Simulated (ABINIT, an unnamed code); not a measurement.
Na2H6Pt (Fm-3m), treated twice.

It takes space group Fm-3m (No. 225, cubic). Conventional cell: a = 7.259 Å, b = 7.259 Å, c = 7.259 Å, α = 90.00°, β = 90.00°, γ = 90.00°. Nearest to Na lie 12 H at 2.57 Å. H has 1 Pt at 1.64 Å and 4 H at 2.32 Å and 4 Na at 2.57 Å nearest. Nearest to Pt lie 6 H at 1.64 Å. Farther neighbours are not listed.

```
Na H Pt
1.0
     0.00000    3.62932    3.62932
     3.62932    0.00000    3.62932
     3.62932    3.62932    0.00000
Na H Pt
2 6 1
Direct
  0.75000 0.75000 0.75000
  0.25000 0.25000 0.25000
  0.77446 0.77446 0.22554
  0.22554 0.77446 0.22554
  0.77446 0.22554 0.22554
  0.22554 0.22554 0.77446
  0.77446 0.22554 0.77446
  0.22554 0.77446 0.77446
  0.00000 0.00000 0.00000
```

The cell and positions are those that the Materials Project relaxed with its own functionals (PBE, PBE+U or r2SCAN), kept fixed. Spin-orbit coupling is left out unless a run names it.

The first (ABINIT, G0W0 on LDA, norm-conserving files, 2×2×2 mesh, 84 bands, screening to 114.3 eV, Godby-Needs plasmon pole) moved the gap on the mesh from 3.34 eV to 5.55 eV.

**Question.** What gap does the second give (unnamed code, G0W0 on LDA, PAW, 2×2×2 mesh, 84 bands, screening to 114.29 eV, contour deformation)?

5.49 eV, that is −0.05 eV from the first. The starting gaps already differ by −0.04 eV, and the corrections by −0.02 eV.

The 2×2×2 mesh is coarse for this cell (its supercell is 10 Å along the shortest edge). The RPA ε∞ on it, from the LDA start, is 4.15; such meshes misread the long-range screening, most where the gap is narrow.

The runs have no spin polarisation. For a closed low-spin shell that is the natural state; where a d or f shell is open it is a constraint, and the gap is then not the crystal's own.

Measured cost of this study's runs, whether or not they are used above (LDA, Na2H6Pt, 9 atoms), all on 1 thread of Arm Neoverse V2, shared host:

| program | run | k-mesh | cutoff | bands | empty bands | screening cutoff | frequencies | wall time |
| --- | --- | --- | --- | --- | --- | --- | --- | --- |
| unnamed code | G0W0 | 2×2×2 | 420 eV | – | 63 | 114.3 eV | contour deformation | 4.7 s |

Each time is that of one step. Some steps read the files of earlier runs, which need not all be listed here.

[Paths, hosts, dates, memory and timing lines, banners, echoed tables and standing remarks are left out of the program output.]

[Logs are printed without paths, hosts, clocks, repeated set-up lines and the standing remarks that a program may print on its own settings, such as how far it seeks lower states.]

[Runs of the session that timed out or met a known fault of the program may be left out.]

[Hosts, paths, dates, database ids (printed as entryN), source tags and the programs' standing remarks are cut or masked in the printed files.]

[G0W0 gaps are taken among the corrected bands and points alone; a level outside them can change the order at an edge.]

[Where the unnamed code stands beside ABINIT at settings called matched, ABINIT's density can come from a denser mesh and the files from another edition; pairs whose starting gaps differed by over 0.03 eV were left out, so agreement reads better than it is.]
